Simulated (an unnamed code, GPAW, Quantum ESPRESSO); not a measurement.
# Simulated XPS, UPS and emission spectra of ZnAu, part 6 of 9

Aim: the valence spectrum of ZnAu from He I to hard X-rays, and which orbitals make each feature.

unnamed code, Quantum ESPRESSO 7.5 and GPAW 26.7.0; DFT, PBEsol, plane-wave PAW, default files, scalar-relativistic (the session's first sound run).

So far. Step 2 (Self-consistent run, DOS and bands): The DOS rests on a finite mesh, so a small value at the Fermi level is uncertain. At the Fermi level the DOS is 0.49 states/eV a cell. Step 6 (Quantum ESPRESSO: self-consistent run): The run ends at a pressure of -2.58 GPa.

## (9) Quantum ESPRESSO: bands

Level of this step: DFT, PBEsol, plane waves, ultrasoft GBRV pseudopotentials, scalar-relativistic (Quantum ESPRESSO).

The bands are solved at chosen points on the fixed potential.

The input, bands.in:

```
&control
  calculation = 'bands'
  prefix = 'pes'
  outdir = './tmp'
  pseudo_dir = './pp'
  verbosity = 'high'
/
&system
  ibrav = 0
  nat = 2
  ntyp = 2
  ecutwfc = 40.0
  ecutrho = 200.0
  occupations = 'smearing'
  nbnd = 24
  smearing = 'fd'
  degauss = 0.00367
/
&electrons
  conv_thr = 2e-09
  mixing_beta = 0.5
  electron_maxstep = 120
  diago_full_acc = .true.
/
ATOMIC_SPECIES
Au 196.9666 au_pbesol_v1.uspp.F.UPF
Zn 65.3800 zn_pbesol_v1.uspp.F.UPF
CELL_PARAMETERS angstrom
 3.147000000 0.000000000 0.000000000
 0.000000000 3.147000000 0.000000000
 0.000000000 0.000000000 3.147000000
ATOMIC_POSITIONS crystal
Au 0.000000000 0.000000000 0.000000000
Zn 0.500000000 0.500000000 0.500000000
K_POINTS crystal
92
 0.00000000 0.00000000 0.00000000 1
 0.00000000 0.03333333 0.00000000 1
 0.00000000 0.06666667 0.00000000 1
 0.00000000 0.10000000 0.00000000 1
 0.00000000 0.13333333 0.00000000 1
 0.00000000 0.16666667 0.00000000 1
 ! [... 84 more points ...]
 0.50000000 0.50000000 0.03333333 1
 0.50000000 0.50000000 0.00000000 1
```

Run with:

```
$ OMP_NUM_THREADS=1 mpirun -n 4 pw.x -nk 4 -in bands.in > bands.out
```

The log of the run:

```text
[banner, memory and clock lines left out]
Program PWSCF v.7.5 starts

          URL

     Atomic positions and unit cell read from directory:
     ./tmp/pes.save/

     Message from routine setup:
     using ibrav=0 with symmetry is DISCOURAGED, use correct ibrav instead

     G-vector sticks info

     bravais-lattice index     =            0
     lattice parameter (alat)  =       5.9470  a.u.
     unit-cell volume          =     210.3230 (a.u.)^3
     number of atoms/cell      =            2
     number of atomic types    =            2
     number of electrons       =        31.00
     number of Kohn-Sham states=           24
     kinetic-energy cutoff     =      40.0000  Ry
     charge density cutoff     =     200.0000  Ry
     Exchange-correlation= SLA  PW   PSX  PSC
                           (   1   4  10   8   0   0   0)

     celldm(1)=   5.946968  celldm(2)=   0.000000  celldm(3)=   0.000000
     celldm(4)=   0.000000  celldm(5)=   0.000000  celldm(6)=   0.000000

     crystal axes: (cart. coord. in units of alat)
               a(1) = (   1.000000   0.000000   0.000000 )
               a(2) = (   0.000000   1.000000   0.000000 )
               a(3) = (   0.000000   0.000000   1.000000 )

     reciprocal axes: (cart. coord. in units 2 pi/alat)
               b(1) = (  1.000000  0.000000  0.000000 )
               b(2) = (  0.000000  1.000000  0.000000 )
               b(3) = (  0.000000  0.000000  1.000000 )

     PseudoPot. # 1 for Au read from file:
     ./pp/au_pbesol_v1.uspp.F.UPF
     Pseudo is Ultrasoft + core correction, Zval = 11.0
     Generated by new atomic code, or converted to UPF format
     Using radial grid of  985 points,  7 beta functions with:
                l(1) =   0
                l(2) =   0
                l(3) =   1
                l(4) =   1
                l(5) =   2
                l(6) =   2
                l(7) =   3
     Q(r) pseudized with  6 coefficients,  rinner =    1.900   1.900   1.900
                                                       1.900   1.900   1.900
                                                       1.900

     PseudoPot. # 2 for Zn read from file:
     ./pp/zn_pbesol_v1.uspp.F.UPF
     Pseudo is Ultrasoft, Zval = 20.0
     Generated by new atomic code, or converted to UPF format
     Using radial grid of  943 points,  6 beta functions with:
                l(1) =   0
                l(2) =   0
                l(3) =   1
                l(4) =   1
                l(5) =   2
                l(6) =   2
     Q(r) pseudized with  8 coefficients,  rinner =    1.100   1.100   1.100
                                                       1.100   1.100

     atomic species   valence    mass     pseudopotential
     Au               11.00   196.96660     Au( 1.00)
     Zn               20.00    65.38000     Zn( 1.00)

     48 Sym. Ops., with inversion, found

                                    s                        frac. trans.

      isym =  1     identity

 cryst.   s( 1) = (     1          0          0      )
                  (     0          1          0      )
                  (     0          0          1      )

 cart.    s( 1) = (  1.0000000  0.0000000  0.0000000 )
                  (  0.0000000  1.0000000  0.0000000 )
                  (  0.0000000  0.0000000  1.0000000 )

      isym =  2     180 deg rotation - cart. axis [0,0,1]

 cryst.   s( 2) = (    -1          0          0      )
                  (     0         -1          0      )
                  (     0          0          1      )

 cart.    s( 2) = ( -1.0000000  0.0000000  0.0000000 )
                  (  0.0000000 -1.0000000  0.0000000 )
                  (  0.0000000  0.0000000  1.0000000 )

      isym =  3     180 deg rotation - cart. axis [0,1,0]

 cryst.   s( 3) = (    -1          0          0      )
                  (     0          1          0      )
                  (     0          0         -1      )

 cart.    s( 3) = ( -1.0000000  0.0000000  0.0000000 )
                  (  0.0000000  1.0000000  0.0000000 )
                  (  0.0000000  0.0000000 -1.0000000 )

      isym =  4     180 deg rotation - cart. axis [1,0,0]

 cryst.   s( 4) = (     1          0          0      )
                  (     0         -1          0      )
                  (     0          0         -1      )

 cart.    s( 4) = (  1.0000000  0.0000000  0.0000000 )
                  (  0.0000000 -1.0000000  0.0000000 )
                  (  0.0000000  0.0000000 -1.0000000 )

      isym =  5     180 deg rotation - cart. axis [1,1,0]

 cryst.   s( 5) = (     0          1          0      )
[...]
cart.    s( 5) = (  0.0000000  1.0000000  0.0000000 )
[...]
isym =  6     180 deg rotation - cart. axis [1,-1,0]

 cryst.   s( 6) = (     0         -1          0      )
[...]
cart.    s( 6) = (  0.0000000 -1.0000000  0.0000000 )
[...]
isym =  7      90 deg rotation - cart. axis [0,0,-1]

 cryst.   s( 7) = (     0         -1          0      )
[...]
cart.    s( 7) = (  0.0000000  1.0000000  0.0000000 )
[...]
isym =  8      90 deg rotation - cart. axis [0,0,1]

 cryst.   s( 8) = (     0          1          0      )
[...]
cart.    s( 8) = (  0.0000000 -1.0000000  0.0000000 )
[...]
isym =  9     180 deg rotation - cart. axis [1,0,1]

 cryst.   s( 9) = (     0          0          1      )
[...]
cart.    s( 9) = (  0.0000000  0.0000000  1.0000000 )
[...]
isym = 10     180 deg rotation - cart. axis [-1,0,1]

 cryst.   s(10) = (     0          0         -1      )
[...]
cart.    s(10) = (  0.0000000  0.0000000 -1.0000000 )
[...]
isym = 11      90 deg rotation - cart. axis [0,1,0]

 cryst.   s(11) = (     0          0         -1      )
[...]
cart.    s(11) = (  0.0000000  0.0000000  1.0000000 )
[...]
isym = 12      90 deg rotation - cart. axis [0,-1,0]

 cryst.   s(12) = (     0          0          1      )
[...]
cart.    s(12) = (  0.0000000  0.0000000 -1.0000000 )
[...]
isym = 13     180 deg rotation - cart. axis [0,1,1]

 cryst.   s(13) = (    -1          0          0      )
[...]
cart.    s(13) = ( -1.0000000  0.0000000  0.0000000 )
[...]
isym = 14     180 deg rotation - cart. axis [0,1,-1]

 cryst.   s(14) = (    -1          0          0      )
[...]
cart.    s(14) = ( -1.0000000  0.0000000  0.0000000 )
[...]
k(    3) = (   0.0000000   0.0666667   0.0000000), wk =   0.0217391
        k(    4) = (   0.0000000   0.1000000   0.0000000), wk =   0.0217391
        k(    5) = (   0.0000000   0.1333333   0.0000000), wk =   0.0217391
        k(    6) = (   0.0000000   0.1666667   0.0000000), wk =   0.0217391
        k(    7) = (   0.0000000   0.2000000   0.0000000), wk =   0.0217391
        k(    8) = (   0.0000000   0.2333333   0.0000000), wk =   0.0217391
        k(    9) = (   0.0000000   0.2666667   0.0000000), wk =   0.0217391
        k(   10) = (   0.0000000   0.3000000   0.0000000), wk =   0.0217391
        k(   11) = (   0.0000000   0.3333333   0.0000000), wk =   0.0217391
        k(   12) = (   0.0000000   0.3666667   0.0000000), wk =   0.0217391
        k(   13) = (   0.0000000   0.4000000   0.0000000), wk =   0.0217391
        k(   14) = (   0.0000000   0.4333333   0.0000000), wk =   0.0217391
        k(   15) = (   0.0000000   0.4666667   0.0000000), wk =   0.0217391
        k(   16) = (   0.0000000   0.5000000   0.0000000), wk =   0.0217391
[...]
cryst. coord.
[...]
k(   85) = (   0.5000000   0.5000000   0.2333333), wk =   0.0217391
        k(   86) = (   0.5000000   0.5000000   0.2000000), wk =   0.0217391
        k(   87) = (   0.5000000   0.5000000   0.1666667), wk =   0.0217391
        k(   88) = (   0.5000000   0.5000000   0.1333333), wk =   0.0217391
        k(   89) = (   0.5000000   0.5000000   0.1000000), wk =   0.0217391
        k(   90) = (   0.5000000   0.5000000   0.0666667), wk =   0.0217391
        k(   91) = (   0.5000000   0.5000000   0.0333333), wk =   0.0217391
        k(   92) = (   0.5000000   0.5000000   0.0000000), wk =   0.0217391

     Dense  grid:    10059 G-vectors     FFT dimensions: (  27,  27,  27)

     Smooth grid:     7123 G-vectors     FFT dimensions: (  24,  24,  24)

     Check: negative core charge=   -0.000007

     The potential is recalculated from file :
     ./tmp/pes.save/charge-density

     Starting wfcs are   22 randomized atomic wfcs +    2 random wfcs

     Band Structure Calculation
     Davidson diagonalization with overlap

     Computing kpt #:     1  of    23 on this pool

     Computing kpt #:     2  of    23 on this pool

     Computing kpt #:     3  of    23 on this pool

     Computing kpt #:     4  of    23 on this pool

     Computing kpt #:     5  of    23 on this pool

     Computing kpt #:     6  of    23 on this pool

     Computing kpt #:     7  of    23 on this pool

     Computing kpt #:     8  of    23 on this pool

     Computing kpt #:     9  of    23 on this pool

     Computing kpt #:    10  of    23 on this pool

     Computing kpt #:    11  of    23 on this pool

     Computing kpt #:    12  of    23 on this pool

     Computing kpt #:    13  of    23 on this pool

     Computing kpt #:    14  of    23 on this pool

     Computing kpt #:    15  of    23 on this pool

     Computing kpt #:    16  of    23 on this pool

     Computing kpt #:    17  of    23 on this pool

     Computing kpt #:    18  of    23 on this pool

     Computing kpt #:    19  of    23 on this pool

     Computing kpt #:    20  of    23 on this pool

     Computing kpt #:    21  of    23 on this pool

     Computing kpt #:    22  of    23 on this pool

     Computing kpt #:    23  of    23 on this pool
     c_bands:  1 eigenvalues not converged

     ethr =  6.45E-12,  avg # of iterations = 42.5

     End of band structure calculation

          k = 0.0000 0.0000 0.0000 (   895 PWs)   bands (ev):

  -110.7293 -65.0511 -65.0511 -65.0511   4.6876   7.2491   7.2491   7.9558
     7.9558   7.9558   9.9257   9.9257  11.6103  11.6103  11.6103  20.2865
    20.2865  20.2865  24.1877  27.4290  27.4290  33.6174  33.6174  33.6174

          k = 0.0000 0.0333 0.0000 (   904 PWs)   bands (ev):

  -110.7293 -65.0511 -65.0511 -65.0511   4.7074   7.2535   7.2551   7.9555
     7.9555   7.9575   9.9223   9.9311  11.5947  11.5947  11.6085  20.1062
    20.3244  20.3244  24.3132  27.4083  27.5154  33.5921  33.6201  33.6201

          k = 0.0000 0.0667 0.0000 (   908 PWs)   bands (ev):

  -110.7293 -65.0511 -65.0511 -65.0511   4.7667   7.2668   7.2730   7.9548
     7.9548   7.9625   9.9123   9.9471  11.5490  11.5490  11.6034  19.6390
    20.4369  20.4369  24.6049  27.3475  27.7858  33.5214  33.6180  33.6180

          k = 0.0000 0.1000 0.0000 (   904 PWs)   bands (ev):

  -110.7293 -65.0513 -65.0511 -65.0511   4.8649   7.2885   7.3019   7.9537
     7.9537   7.9707   9.8959   9.9730  11.4767  11.4767  11.5951  19.0119
    20.6207  20.6207  24.9183  27.2501  28.2584  33.4186  33.5767  33.5767

          k = 0.0000 0.1333 0.0000 (   904 PWs)   bands (ev):

  -110.7293 -65.0514 -65.0511 -65.0511   5.0010   7.3182   7.3403   7.9524
     7.9524   7.9817   9.8734  10.0077  11.3825  11.3825  11.5839  18.3118
    20.8708  20.8708  25.1739  27.1216  28.9254  33.2989  33.4328  33.4328

          k = 0.0000 0.1667 0.0000 (   896 PWs)   bands (ev):

  -110.7293 -65.0516 -65.0511 -65.0511   5.1738   7.3548   7.3864   7.9510
[...]
k = 0.0000 0.2000 0.0000 (   896 PWs)   bands (ev):

[...]
k = 0.0000 0.2333 0.0000 (   900 PWs)   bands (ev):

[...]
k = 0.0000 0.2667 0.0000 (   900 PWs)   bands (ev):

[...]
k = 0.0000 0.3000 0.0000 (   884 PWs)   bands (ev):

[...]
k = 0.0000 0.3333 0.0000 (   884 PWs)   bands (ev):

[...]
k = 0.0000 0.3667 0.0000 (   872 PWs)   bands (ev):

[...]
k = 0.0000 0.4000 0.0000 (   880 PWs)   bands (ev):

[...]
k = 0.0000 0.4333 0.0000 (   880 PWs)   bands (ev):

[...]
k = 0.0000 0.4667 0.0000 (   884 PWs)   bands (ev):

[...]
k = 0.0000 0.5000 0.0000 (   884 PWs)   bands (ev):

[...]
k = 0.3333 0.3333 0.3333 (   922 PWs)   bands (ev):

[...]
k = 0.3667 0.3667 0.3667 (   904 PWs)   bands (ev):

[...]
k = 0.4000 0.4000 0.4000 (   904 PWs)   bands (ev):

[...]
k = 0.4333 0.4333 0.4333 (   916 PWs)   bands (ev):

[...]
k = 0.4667 0.4667 0.4667 (   912 PWs)   bands (ev):

[...]
k = 0.5000 0.5000 0.5000 (   912 PWs)   bands (ev):

  -110.7291 -65.0528 -65.0528 -65.0528   7.6808   7.6808   7.6808   8.2987
     8.2987   8.9025   8.9025   8.9025  12.2358  12.2358  16.7134  18.8923
    19.0735  19.0735  19.0735  21.2120  21.2120  21.2120  35.4384  35.4384

          k = 0.4667 0.5000 0.4667 (   912 PWs)   bands (ev):

  -110.7291 -65.0528 -65.0527 -65.0527   7.6660   7.6762   7.6810   8.2707
     8.2887   8.9061   8.9363   8.9416  12.1924  12.2203  16.7464  18.0775
    18.7948  19.1546  19.6335  21.2265  21.5529  21.5571  35.4383  35.4383

          k = 0.4333 0.5000 0.4333 (   918 PWs)   bands (ev):

  -110.7291 -65.0528 -65.0527 -65.0527   7.6273   7.6634   7.6820   8.2035
     8.2603   8.9169   9.0302   9.0416  12.0685  12.1726  16.7969  17.1350
[... further rows ...]
```

Electronic bands along the path, in eV, zero at the Fermi level; # counts the bands kept:

| point | #8 | #9 | #10 | #11 | #12 | #13 | #14 | #15 |
| --- | --- | --- | --- | --- | --- | --- | --- | --- |
| Γ | -5.45 | -3.77 | -3.77 | -3.77 | 4.91 | 4.91 | 4.91 | 8.81 |
| 0.47 of the way | -5.24 | -4.35 | -4.35 | -3.84 | 0.78 | 6.58 | 6.58 | 10.24 |
| X | -5.50 | -4.96 | -4.96 | -3.94 | -2.42 | 10.37 | 11.06 | 11.06 |
| 0.47 of the way | -5.25 | -4.55 | -4.02 | -3.56 | -2.33 | 5.50 | 5.69 | 10.81 |
| M | -4.11 | -4.11 | -3.19 | -2.06 | -2.06 | 0.80 | 2.45 | 10.34 |
| 0.53 of the way | -5.06 | -4.85 | -4.45 | -3.94 | 1.89 | 2.26 | 7.88 | 10.11 |
| Γ | -5.45 | -3.77 | -3.77 | -3.77 | 4.91 | 4.91 | 4.91 | 8.81 |
| 0.53 of the way | -5.19 | -4.47 | -4.47 | -4.00 | 2.64 | 3.27 | 3.27 | 8.94 |
| R | -6.48 | -3.14 | -3.14 | 1.33 | 3.51 | 3.69 | 3.69 | 3.69 |
| 0.53 of the way | -5.45 | -4.78 | -4.06 | -1.88 | -1.85 | 5.16 | 5.98 | 6.93 |
| X | -5.50 | -4.96 | -4.96 | -3.94 | -2.42 | 10.37 | 11.06 | 11.06 |
| jump to R | -6.48 | -3.14 | -3.14 | 1.33 | 3.51 | 3.69 | 3.69 | 3.69 |
| 0.47 of the way | -5.72 | -4.18 | -3.17 | 0.72 | 0.72 | 1.22 | 1.95 | 7.21 |
| M | -4.11 | -4.11 | -3.19 | -2.06 | -2.06 | 0.80 | 2.45 | 10.34 |

Of the bands kept, 2 cross the Fermi level on this path.

(Continued in part 7 of 9.)

[Logs are printed without paths, hosts, clocks, repeated set-up lines and the standing remarks that a program may print on its own settings, such as how far it seeks lower states.]

[Hosts, paths, dates, database ids (printed as entryN), source tags and the programs' standing remarks are cut or masked in the printed files.]

[Maps of the electrostatic potential energy from the unnamed code leave out the sawtooth potential of an applied field or a dipole correction, so their vacuum need not be flat; work functions include it.]

[Peak lists hold at most the 14 tallest peaks of each spectrum; further lines can be left out.]
